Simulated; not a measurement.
# Sharvin conductance of Be (P6_3/mmc), part 2 of 3

Aim: how many channels does Be (P6_3/mmc) offer at the Fermi level, and how does that depend on direction?

unnamed code; plane-wave DFT, PBE, PAW files; ballistic transport by layer matching (Landauer), zero bias.

So far, lead conductance per cell (G₀): step 3 (current along the normal of (001)) 0.190.

**5. Current along the normal of (110)**

The cell is set up so that its first two vectors span the (110) plane. A perfect crystal passes every channel, so the count of right-moving states at the Fermi level is the result.

System of this step: Be. Symmetry: P6_3/mmc, No. 194, hexagonal system. The conventional cell has a = 2.287 Å, b = 2.287 Å, c = 3.583 Å, α = 90.00°, β = 90.00°, γ = 120.00°. Nearest to Be lie 12 Be at 2.23 to 2.29 Å. built on the (1 1 0) plane.

Input file input.yaml:

```yaml
crystal:
  lattice:
    - [3.5833, 0.0, 0.0]
    - [0.0, 3.9605073766, 0.0]
    - [0.0, 0.0, 4.5732]
  atoms:
    - { symbol: Be, position: [0.25, 0.3333333333, 0.0] }
    - { symbol: Be, position: [0.75, 0.6666666667, 0.0] }
    - { symbol: Be, position: [0.75, 0.1666666667, 0.25] }
    - { symbol: Be, position: [0.25, 0.8333333333, 0.25] }
    - { symbol: Be, position: [0.25, 0.3333333333, 0.5] }
    - { symbol: Be, position: [0.75, 0.6666666667, 0.5] }
    - { symbol: Be, position: [0.75, 0.1666666667, 0.75] }
    - { symbol: Be, position: [0.25, 0.8333333333, 0.75] }
hamiltonian:
  xc: pbe
scf:
  occupations: { method: fermi_dirac, width: 0.05 }
kpoints:
  mp_grid: { grid: [11, 10, 9] }
output:
  transmission:
    leads: [[0, 0]]
    kmesh: [24, 22]
    e_range: [-0.27, 0.27]
    de: 0.036
```

On the command line:

```sh
> dft run input.yaml --threads 4 --pin off --max-ram 15360MiB --backend cpu --events-out ev --progress --plain --runs-dir out
```

Numbers of over 12 decimals in the logs are rounded to 6 here.

The program printed:

```text
[...]
Crystal: 8 atoms, lattice volume = 64.901 Å³
Basis set: ecut = 420 eV, 1265 PW (Γ)
Bands: 16, of which v1, the nominal top of the filled ones, is band 8 counted from 1 (7 counted from 0)
Symmetry: 32 space group operations
[...]
k-points: 180 of 990
[...]
SCF iter   1: F=—  HF=-742.090428 eV  |F-HF|=—  |Δ(HF+E_count)|=         —  Δρ=1.08e-3  dr2=5.13e-4  ethr=1.77e-3  ⟨swp⟩=5.8  Hψ=15723  notcnv=0  defer=64
[...]
SCF iter   6: F=-742.090298 eV  HF=-742.090298 eV  |F-HF|=9.09e-13  |Δ(HF+E_count)|=  7.32e-11  Δρ=6.97e-8  dr2=2.49e-12  ethr=1.00e-12  ⟨swp⟩=3.5  Hψ=10316  notcnv=0
SCF 1 converged in 6 iterations: F = -742.090298 eV  dr2 = 2.49e-12
[...]
transmission: 96 of 936 steps passed
transmission: 192 of 936 steps passed
[...]
transmission: 936 of 936 steps passed
SCF converged after 6 iterations
Free energy (F): -742.090298 eV
[...]
Internal energy: -742.083541 eV  (E = F + TS)
E sigma→0 (E₀):  -742.086920 eV
Entropy (-TS):   -0.006757 eV (-0.845 meV/atom)
Fermi energy:    7.979463 eV
[...]
--- Band table (eV; the first three rows and the last of 180) ---
  k-point 0: bands = [... 4 lower, 3.5825, 4.7580, 8.6738, 8.6738, 8.9963, 9.7076, 9.7076, 10.3150, ... 4 higher]
  k-point 1: bands = [... 4 lower, 3.6679, 4.8214, 8.1205, 8.3679, 8.9500, 9.0170, 9.0838, 11.2052, ... 4 higher]
  k-point 2: bands = [... 4 lower, 4.5894, 5.0101, 7.2413, 7.4919, 7.7167, 9.0764, 9.3157, 11.8038, ... 4 higher]
  k-point 179: bands = [... 4 lower, 2.0765, 2.0765, 2.6270, 2.6270, 13.0764, 13.0764, 13.8317, 13.8317, ... 4 higher]
--- Transmission ---
  basis      : 119 plane waves across, 6 finite elements along
  points     : 156, standing for a mesh of 24 x 22
[...]
crystal 0  : Be8, at the sites [0, 0], period 4.5732 Å: whole cells are its period
[...]
filled         : 66.1 meV over the level at which it is neutral
    channels       : 8.106061e-1 a spin
[...]
slowest decay  : 0.0213 /Å at (0.4583, 0.0455)
```

Run time: 48 s. Hardware: 4 threads of AMD EPYC 9R45, shared host; peak memory 0.54 GiB.

This step gave:

* free energy: -742.0903 eV
* energy at zero smearing: -742.0869 eV
* Fermi energy: 7.979 eV
* cell area: 14.19 Å²
* ballistic conductance of the lead: 4.27e14 S/m²
* estimated errors of the lead's conductance: 0, 12.3, 1.9 % (band edges, k-mesh, distance from neutral)
* lead conductance per cell: 0.7829 G₀

Per spin. The open channels, zone mean, lead by energy, zero at the Fermi level:

| energy (eV) | open channels, zone mean, lead |
| --- | --- |
| -0.270 | 0.848 |
| -0.234 | 0.852 |
| -0.198 | 0.837 |
| -0.162 | 0.818 |
| -0.126 | 0.780 |
| -0.090 | 0.765 |
| -0.054 | 0.75 |
| -0.018 | 0.780 |
| 0.018 | 0.811 |
| 0.054 | 0.795 |
| 0.090 | 0.780 |
| 0.126 | 0.780 |
| 0.162 | 0.780 |
| 0.198 | 0.765 |
| 0.234 | 0.758 |
| 0.270 | 0.754 |

Open channels over k1 and k2. At -0.0180 eV from the Fermi level (the log's summary may quote the solved energy on the other side of it).

Values, 12 rows by 16 columns, each cell a mean:
```
0.00 0.00 0.00 0.00 0.00 0.00 0.00 0.61 2.97 0.30 0.00 0.00 0.00 0.00 0.00 0.00
0.00 0.00 0.00 0.00 0.00 0.00 0.24 1.58 3.33 1.15 0.00 0.00 0.00 0.00 0.00 0.00
0.00 0.00 0.00 0.00 0.00 0.00 0.67 2.00 3.33 2.00 0.00 0.00 0.00 0.00 0.00 0.00
0.00 0.00 0.00 0.00 0.00 0.00 0.67 2.24 3.45 2.12 0.00 0.00 0.00 0.00 0.00 0.00
0.00 0.12 0.55 1.27 1.27 1.27 1.58 3.39 4.00 2.79 1.27 1.27 1.27 1.27 0.18 0.06
0.36 1.70 2.00 2.00 2.00 2.00 2.67 4.00 4.00 4.00 2.00 2.00 2.00 2.00 2.00 1.39
0.00 0.73 1.39 2.00 2.00 2.00 2.36 3.70 4.00 3.39 2.00 2.00 2.00 2.00 1.09 0.36
0.00 0.00 0.06 0.18 0.18 0.18 0.79 2.85 3.76 2.42 0.18 0.18 0.18 0.18 0.00 0.00
0.00 0.00 0.00 0.00 0.00 0.00 0.67 2.00 3.33 2.00 0.00 0.00 0.00 0.00 0.00 0.00
0.00 0.00 0.00 0.00 0.00 0.00 0.55 1.88 3.33 1.76 0.00 0.00 0.00 0.00 0.00 0.00
0.00 0.00 0.00 0.00 0.00 0.00 0.00 1.21 3.27 0.61 0.00 0.00 0.00 0.00 0.00 0.00
0.00 0.00 0.00 0.00 0.00 0.00 0.00 0.00 2.67 0.00 0.00 0.00 0.00 0.00 0.00 0.00
```
Columns: k1 (b1) from -0.5 to 0.458; rows upwards: k2 (b2) from -0.5 to 0.455.

K parallel (0, 0); listed up to 1.5 Å⁻¹. Table of Im kz of the slowest decaying states by energy, zero at the Fermi level:

| energy (eV) | decay 1 (Å⁻¹) | decay 2 (Å⁻¹) | decay 3 (Å⁻¹) |
| --- | --- | --- | --- |
| -0.270 | 1.01 | 1.02 | 1.37 |
| -0.234 | 1.00 | 1.01 | 1.37 |
| -0.198 | 0.988 | 1.01 | 1.37 |
| -0.162 | 0.976 | 1.00 | 1.36 |
| -0.126 | 0.964 | 0.996 | 1.36 |
| -0.090 | 0.952 | 0.991 | 1.36 |
| -0.054 | 0.939 | 0.986 | 1.35 |
| -0.018 | 0.926 | 0.981 | 1.35 |
| 0.018 | 0.912 | 0.976 | 1.35 |
| 0.054 | 0.899 | 0.971 | 1.34 |
| 0.090 | 0.885 | 0.966 | 1.34 |
| 0.126 | 0.870 | 0.961 | 1.34 |
| 0.162 | 0.855 | 0.956 | 1.33 |
| 0.198 | 0.840 | 0.951 | 1.33 |
| 0.234 | 0.825 | 0.946 | 1.32 |
| 0.270 | 0.808 | 0.940 | 1.32 |

The ballistic conductance of the lead is 4.3e14 S/m², 7.9 % over the 4.0e14 S/m² of the last finished run, within the error estimates, leads' steps apart, of 13 and 12 %.

**6. Current along the normal of (101)**

The cell is set up so that its first two vectors span the (101) plane. A perfect crystal passes every channel, so the count of right-moving states at the Fermi level is the result.

System of this step: Be. Symmetry: P6_3/mmc, No. 194, hexagonal system. The conventional cell has a = 2.287 Å, b = 2.287 Å, c = 3.583 Å, α = 90.00°, β = 90.00°, γ = 120.00°. Be has 12 Be at 2.23 to 2.29 Å nearest. built on the (1 0 1) plane.

Input file input.yaml:

```yaml
crystal:
  lattice:
    - [4.2507150516, 0.0, 0.0]
    - [0.6150188258, 2.2023377134, 0.0]
    - [-1.8450564775, 0.5152454419, 3.4663968915]
  atoms:
    - { symbol: Be, position: [0.75, 0.125, 0.2083333333] }
    - { symbol: Be, position: [0.25, 0.375, 0.2916666667] }
    - { symbol: Be, position: [0.75, 0.625, 0.7083333333] }
    - { symbol: Be, position: [0.25, 0.875, 0.7916666667] }
hamiltonian:
  xc: pbe
scf:
  occupations: { method: fermi_dirac, width: 0.05 }
kpoints:
  mp_grid: { grid: [18, 18, 11] }
output:
  transmission:
    leads: [[0, 0]]
    kmesh: [38, 38]
    e_range: [-0.27, 0.27]
    de: 0.036
```

The program printed:

```text
Warning: crystal.symmetry: narrowed to the stabiliser of the k-point mesh — unitary ops 16 → 8; excluded 8 operations that carry a point of the 18×18×11 mesh (shift [0, 0, 0]) off the mesh (the run samples exactly the mesh kpoints.mp_grid names, as under crystal.symmetry.detect: false, and its converged state has the mesh's symmetry, not the crystal's; ε∞, the Born charges and the force constants of a linear response (`dielectric:` by the response, `phonons.method: dfpt`) are averaged over those of the crystal's operations that the state keeps within a tolerance, where `mesh_tensors`, `unaveraged_element` or `gamma_mean_max_change_ev_ang2` stands beside them; [rest of the remark cut]
[...]
Crystal: 4 atoms, lattice volume = 32.451 Å³
Basis set: ecut = 420 eV, 627 PW (Γ)
Bands: 8, of which v1, the nominal top of the filled ones, is band 4 counted from 1 (3 counted from 0)
Symmetry: 8 space group operations
k-points: 946 of 3564
[...]
SCF iter   1: F=—  HF=-371.047334 eV  |F-HF|=—  |Δ(HF+E_count)|=         —  Δρ=1.08e-3  dr2=2.57e-4  ethr=1.77e-3  ⟨swp⟩=5.8  Hψ=55690  notcnv=0
[...]
SCF iter   6: F=-371.047286 eV  HF=-371.047286 eV  |F-HF|=1.61e-11  |Δ(HF+E_count)|=  1.72e-11  Δρ=1.85e-7  dr2=2.29e-11  ethr=1.26e-12  ⟨swp⟩=1.0  Hψ=21737  notcnv=0
SCF 1 converged in 6 iterations: F = -371.047286 eV  dr2 = 2.29e-11
[...]
transmission: 195 of 1905 steps passed
transmission: 385 of 1905 steps passed
[...]
transmission: 1905 of 1905 steps passed
SCF converged after 6 iterations
Free energy (F): -371.047286 eV
[...]
Internal energy: -371.044894 eV  (E = F + TS)
E sigma→0 (E₀):  -371.046090 eV
Entropy (-TS):   -0.002392 eV (-0.598 meV/atom)
Fermi energy:    7.951793 eV
[...]
--- Band table (eV; the first three rows and the last of 946) ---
[...]
--- Transmission ---
  basis      : 79 plane waves across, 5 finite elements along
  points     : 381, standing for a mesh of 38 x 38
[...]
crystal 0  : Be4, at the sites [0, 0], period 3.4664 Å: whole cells are its period
[...]
filled         : 60.1 meV over the level at which it is neutral
    channels       : 4.626039e-1 a spin
[...]
slowest decay  : 0.0095 /Å at (0.3421, 0.0000)
```

Run time: 39 s. Hardware: 4 threads; peak memory 0.59 GiB; 2.3 min of CPU time.

This step gave:

| Item | Value |
| --- | --- |
| free energy | -371.0473 eV |
| energy at zero smearing | -371.0461 eV |
| Fermi energy | 7.952 eV |
| cell area | 9.362 Å² |
| ballistic conductance of the lead | 3.89e14 S/m² |
| estimated errors of the lead's conductance | 0, 6.2, 5.7 % (band edges, k-mesh, distance from neutral) |
| lead conductance per cell | 0.4699 G₀ |

Per spin. Open channels, zone mean, lead against energy, zero at the Fermi level:

| energy (eV) | open channels, zone mean, lead |
| --- | --- |
| -0.270 | 0.537 |
| -0.234 | 0.521 |
| -0.198 | 0.535 |
| -0.162 | 0.526 |
| -0.126 | 0.532 |
| -0.090 | 0.514 |
| -0.054 | 0.5 |
| -0.018 | 0.478 |
| 0.018 | 0.463 |
| 0.054 | 0.454 |
| 0.090 | 0.446 |
| 0.126 | 0.449 |
| 0.162 | 0.440 |
| 0.198 | 0.431 |
| 0.234 | 0.420 |
| 0.270 | 0.431 |

Open channels over k1 and k2. At -0.0180 eV from the Fermi level (the log's summary may quote the solved energy on the other side of it).

Values, 12 rows by 16 columns, each cell a mean:
```
0.05 0.15 0.93 1.00 1.00 0.63 0.05 0.05 0.04 0.14 0.91 0.95 0.99 0.61 0.05 0.05
1.00 1.00 1.00 1.00 1.00 1.00 1.07 1.19 1.14 1.01 0.35 0.27 0.88 1.20 1.20 1.02
1.32 1.08 1.13 1.07 1.32 1.30 1.00 0.65 0.48 0.21 0.02 0.13 0.46 0.55 1.28 1.35
0.74 0.24 0.47 1.00 0.92 0.31 0.00 0.00 0.00 0.00 0.00 0.00 0.00 0.00 0.68 1.00
0.00 0.00 0.05 0.88 0.13 0.00 0.00 0.00 0.00 0.00 0.00 0.00 0.00 0.03 0.70 0.34
0.00 0.00 0.29 0.16 0.00 0.00 0.00 0.00 0.00 0.00 0.00 0.00 0.00 0.20 0.24 0.00
0.00 0.14 0.44 0.00 0.00 0.00 0.00 0.00 0.00 0.00 0.00 0.00 0.14 0.44 0.00 0.00
0.34 0.93 0.11 0.00 0.00 0.00 0.00 0.00 0.00 0.00 0.00 0.13 0.77 0.52 0.00 0.04
1.00 1.00 0.11 0.00 0.00 0.00 0.00 0.00 0.00 0.00 0.31 0.92 1.00 0.96 0.52 0.83
1.32 1.55 1.15 0.84 0.59 0.05 0.43 0.66 0.98 1.26 1.33 1.32 1.20 1.02 1.05 1.27
0.74 0.74 0.81 1.12 0.50 0.31 0.83 0.87 0.78 0.74 0.75 1.00 1.00 1.00 0.93 0.74
0.00 0.00 0.45 1.00 1.00 1.00 0.34 0.00 0.00 0.00 0.45 1.00 1.00 1.00 0.34 0.00
```
Columns: k1 (b1) from -0.5 to 0.474; rows upwards: k2 (b2) from -0.5 to 0.474.

K parallel (0, 0); listed up to 1.5 Å⁻¹. The Im kz of the slowest decaying states by energy, zero at the Fermi level:

| energy (eV) | decay 1 (Å⁻¹) | decay 2 (Å⁻¹) | decay 3 (Å⁻¹) |
| --- | --- | --- | --- |
| -0.270 | 0.210 | 0.379 | 0.421 |
| -0.234 | 0.208 | 0.376 | 0.416 |
| -0.198 | 0.207 | 0.373 | 0.411 |
| -0.162 | 0.205 | 0.370 | 0.405 |
| -0.126 | 0.204 | 0.367 | 0.4 |
| -0.090 | 0.202 | 0.364 | 0.395 |
| -0.054 | 0.201 | 0.361 | 0.389 |
| -0.018 | 0.199 | 0.357 | 0.383 |
| 0.018 | 0.197 | 0.354 | 0.377 |
| 0.054 | 0.196 | 0.350 | 0.371 |
| 0.090 | 0.194 | 0.347 | 0.365 |
| 0.126 | 0.192 | 0.343 | 0.359 |
| 0.162 | 0.190 | 0.339 | 0.352 |
| 0.198 | 0.188 | 0.335 | 0.346 |
| 0.234 | 0.186 | 0.331 | 0.339 |
| 0.270 | 0.184 | 0.327 | 0.332 |

The ballistic conductance of the lead is 3.9e14 S/m², 9.0 % under the 4.3e14 S/m² of the last finished run, within the error estimates, leads' steps apart, of 12 and 6.2 %.

**7. Sums over the Fermi surface**

This step: plane-wave DFT, PBE, PAW files; ballistic transport by layer matching (Landauer), zero bias; Drude sums at 300 K from the states by energy.

This step gave:

```
neutral level                                   : 0.1002 eV from the run's Fermi level
DOS at the Fermi level                          : 0.1304 states/eV a cell
DOS at the Fermi level per atom                 : 0.06518 states/eV an atom
plasma energies                                 : 4.815, 6.111, 6.111 eV
r.m.s. Fermi speed                              : 1246514 m/s
resistivity × relaxation time, principal values : 1.31e-21, 1.31e-21, 2.11e-21 Ω m s
resistivity × relaxation time                   : 1.50e-21 Ω m s
```

Conductivity over relaxation time, 300 K, Cartesian axes of the cell (S/(m s)):

```
763164999999999967232                 -7353                 -3548
                -7353 763164999999999967232                 -1466
                -3548                 -1466 473808000000000000000
```

Table of density of states, thermal kernel of 300 K by energy, zero at the neutral level; read off at these points:

| energy (eV) | density of states, thermal kernel of 300 K (states/eV a cell) |
| --- | --- |
| -1.50 | 0.380 |
| -1.40 | 0.367 |
| -1.35 | 0.360 |
| -1.25 | 0.347 |
| -1.20 | 0.341 |
| -1.10 | 0.304 |
| -1.00 | 0.265 |
| -0.95 | 0.253 |
| -0.85 | 0.234 |
| -0.75 | 0.217 |
| -0.70 | 0.209 |
| -0.60 | 0.195 |
| -0.55 | 0.189 |
| -0.45 | 0.176 |
| -0.35 | 0.165 |
| -0.30 | 0.160 |
| -0.20 | 0.149 |
| -0.10 | 0.139 |
| -0.05 | 0.135 |
| 0.00 | 0.130 |
| 0.05 | 0.126 |
| 0.10 | 0.122 |
| 0.20 | 0.117 |
| 0.30 | 0.116 |
| 0.35 | 0.117 |
| 0.45 | 0.121 |
| 0.55 | 0.128 |
| 0.60 | 0.133 |
| 0.70 | 0.144 |
| 0.75 | 0.151 |
| 0.85 | 0.168 |
| 0.95 | 0.189 |
| 1.00 | 0.203 |
| 1.10 | 0.256 |
| 1.20 | 0.347 |
| 1.25 | 0.399 |
| 1.35 | 0.545 |
| 1.40 | 0.628 |
| 1.50 | 0.895 |

The squared plasma energy by chemical potential, zero at the neutral level:

| chemical potential (eV) | xx = yy (eV²) | zz (eV²) |
| --- | --- | --- |
| -1.50 | 67.1 | 71.9 |
| -1.40 | 65.5 | 68.7 |
| -1.35 | 64.7 | 67.1 |
| -1.25 | 62.7 | 63.8 |
| -1.20 | 61.5 | 62.2 |
| -1.10 | 57.5 | 59.0 |
| -1.00 | 53.6 | 55.7 |
| -0.95 | 52.1 | 54.1 |
| -0.85 | 49.8 | 50.9 |
| -0.75 | 47.8 | 47.6 |
| -0.70 | 46.9 | 46.0 |
| -0.60 | 45.3 | 42.8 |
| -0.55 | 44.5 | 41.2 |
| -0.45 | 43.1 | 37.9 |
| -0.35 | 41.8 | 34.6 |
| -0.30 | 41.2 | 33.0 |
| -0.20 | 39.9 | 29.7 |
| -0.10 | 38.7 | 26.5 |
| -0.05 | 38.0 | 24.8 |
| 0.00 | 37.3 | 23.2 |
| 0.05 | 36.7 | 21.5 |
| 0.10 | 36.1 | 20.0 |
| 0.20 | 35.4 | 17.6 |
| 0.30 | 35.5 | 16.4 |
| 0.35 | 35.7 | 16.1 |
| 0.45 | 36.6 | 16.0 |
| 0.55 | 37.8 | 16.5 |
| 0.60 | 38.5 | 17.0 |
| 0.70 | 40.2 | 18.3 |
| 0.75 | 41.2 | 19.2 |
| 0.85 | 43.3 | 21.5 |
| 0.95 | 45.7 | 24.4 |
| 1.00 | 47.0 | 26.2 |
| 1.10 | 49.8 | 31.0 |
| 1.20 | 52.8 | 39.6 |
| 1.25 | 54.3 | 45.4 |
| 1.35 | 57.5 | 60.9 |
| 1.40 | 59.4 | 70.7 |
| 1.50 | 66.4 | 91.4 |

The last column is rho x lambda for a spherical Fermi surface alone. Sharvin, by row:

| run | G per area (S/m²) | 0.75 / (G per area) (Ω m²) |
| --- | --- | --- |
| hkl001 | 3.26e14 | 2.30e-15 |
| hkl100 | 3.96e14 | 1.89e-15 |
| hkl110 | 4.27e14 | 1.75e-15 |
| hkl101 | 3.89e14 | 1.93e-15 |

**8. Transmission mesh of span 20 Å**

This rung of the mesh ladder takes 12×12 points.

This step: plane-wave DFT, PBE, PAW files; ballistic transport by layer matching (Landauer), zero bias.

System of this step: Be. The structure is hexagonal, space group P6_3/mmc (No. 194). The conventional cell has a = 2.287 Å, b = 2.287 Å, c = 3.583 Å, α = 90.00°, β = 90.00°, γ = 120.00°. Nearest to Be lie 12 Be at 2.23 to 2.29 Å. built on the (0 0 1) plane.

Input file input.yaml:

```yaml
crystal:
  lattice:
    - [2.2866, 0.0, 0.0]
    - [-1.1433, 1.9802536883, 0.0]
    - [0.0, 0.0, 3.5833]
  atoms:
    - { symbol: Be, position: [0.6666666667, 0.3333333333, 0.25] }
    - { symbol: Be, position: [0.3333333333, 0.6666666667, 0.75] }
hamiltonian:
  xc: pbe
scf:
  occupations: { method: fermi_dirac, width: 0.05 }
kpoints:
  mp_grid: { grid: [20, 20, 11] }
output:
  transmission:
    leads: [[0, 0]]
    kmesh: [12, 12]
    e_range: [-0.27, 0.27]
    de: 0.036
```

The program printed:

```text
[...]
Crystal: 2 atoms, lattice volume = 16.225 Å³
Basis set: ecut = 420 eV, 311 PW (Γ)
Bands: 6, of which v1, the nominal top of the filled ones, is band 2 counted from 1 (1 counted from 0)
Symmetry: 24 space group operations
[...]
k-points: 264 of 4400
[...]
SCF iter   1: F=—  HF=-185.524688 eV  |F-HF|=—  |Δ(HF+E_count)|=         —  Δρ=9.14e-4  dr2=8.92e-5  ethr=1.77e-3  ⟨swp⟩=5.5  Hψ=14292  notcnv=0
[...]
SCF iter   6: F=-185.524683 eV  HF=-185.524683 eV  |F-HF|=0.00e0  |Δ(HF+E_count)|=  2.42e-12  Δρ=2.31e-8  dr2=5.67e-14  ethr=1.00e-12  ⟨swp⟩=1.0  Hψ=3961  notcnv=0
SCF 1 converged in 6 iterations: F = -185.524683 eV  dr2 = 5.67e-14
[...]
transmission: 10 of 95 steps passed
transmission: 20 of 95 steps passed
[...]
transmission: 95 of 95 steps passed
SCF converged after 6 iterations
Free energy (F): -185.524683 eV
[...]
Internal energy: -185.523796 eV  (E = F + TS)
E sigma→0 (E₀):  -185.524239 eV
Entropy (-TS):   -0.000887 eV (-0.443 meV/atom)
Fermi energy:    7.810430 eV
[...]
--- Band table (eV; the first three rows and the last of 264) ---
[...]
--- Transmission ---
  basis      : 37 plane waves across, 5 finite elements along
  points     : 19, standing for a mesh of 12 x 12
[...]
crystal 0  : Be2, at the sites [0, 0], period 3.5833 Å: whole cells are its period
[...]
filled         : the energies don't show the level at which it is neutral, so that its conductances can be far off (widen output.transmission.e_range or lay more layers, and without a second SCF fill by fermi_dirac at their temperature on more k-points)
    channels       : 1.388889e-1 a spin
[...]
slowest decay  : 0.0407 /Å at (0.3333, 0.0000)
```

Elapsed: 0.63 s, on 4 threads; peak memory 0.35 GiB.

The run finished with changed settings (output.transmission.kmesh = [12, 12]); it serves as a test.

**9. Transmission mesh of span 40 Å**

This rung of the mesh ladder takes 22×22 points.

input.yaml, as its differences from that of step 8:

```diff
@@ -17,3 +17,3 @@
     leads: [[0, 0]]
-    kmesh: [12, 12]
+    kmesh: [22, 22]
     e_range: [-0.27, 0.27]
```

The program printed:

```text
[...]
Crystal: 2 atoms, lattice volume = 16.225 Å³
Basis set: ecut = 420 eV, 311 PW (Γ)
Bands: 6, of which v1, the nominal top of the filled ones, is band 2 counted from 1 (1 counted from 0)
Symmetry: 24 space group operations
[...]
k-points: 264 of 4400
[...]
SCF iter   1: F=—  HF=-185.524688 eV  |F-HF|=—  |Δ(HF+E_count)|=         —  Δρ=9.14e-4  dr2=8.92e-5  ethr=1.77e-3  ⟨swp⟩=5.5  Hψ=14292  notcnv=0
[...]
SCF iter   6: F=-185.524683 eV  HF=-185.524683 eV  |F-HF|=0.00e0  |Δ(HF+E_count)|=  2.42e-12  Δρ=2.31e-8  dr2=5.67e-14  ethr=1.00e-12  ⟨swp⟩=1.0  Hψ=3961  notcnv=0
SCF 1 converged in 6 iterations: F = -185.524683 eV  dr2 = 5.67e-14
[...]
transmission: 30 of 260 steps passed
transmission: 55 of 260 steps passed
[...]
transmission: 260 of 260 steps passed
SCF converged after 6 iterations
Free energy (F): -185.524683 eV
[...]
Internal energy: -185.523796 eV  (E = F + TS)
E sigma→0 (E₀):  -185.524239 eV
Entropy (-TS):   -0.000887 eV (-0.443 meV/atom)
Fermi energy:    7.810430 eV
[...]
--- Band table (eV; the first three rows and the last of 264) ---
[...]
--- Transmission ---
  basis      : 37 plane waves across, 5 finite elements along
  points     : 52, standing for a mesh of 22 x 22
[...]
crystal 0  : Be2, at the sites [0, 0], period 3.5833 Å: whole cells are its period
[...]
channels       : 1.859504e-1 a spin
[...]
slowest decay  : 0.0342 /Å at (0.3636, 0.0000)
```

Run time: 1.2 s. Hardware: 4 threads; peak memory 0.35 GiB; 4 s of CPU time.

The run finished with changed settings (output.transmission.kmesh = [22, 22]); it serves as a test.

(Part 2 of 3 ends here.)

[Logs are printed without paths, hosts, clocks, repeated set-up lines and the standing remarks that a program may print on its own settings, such as how far it seeks lower states.]

[Hosts, paths, dates, database ids (printed as entryN), source tags and the programs' standing remarks are cut or masked in the printed files.]
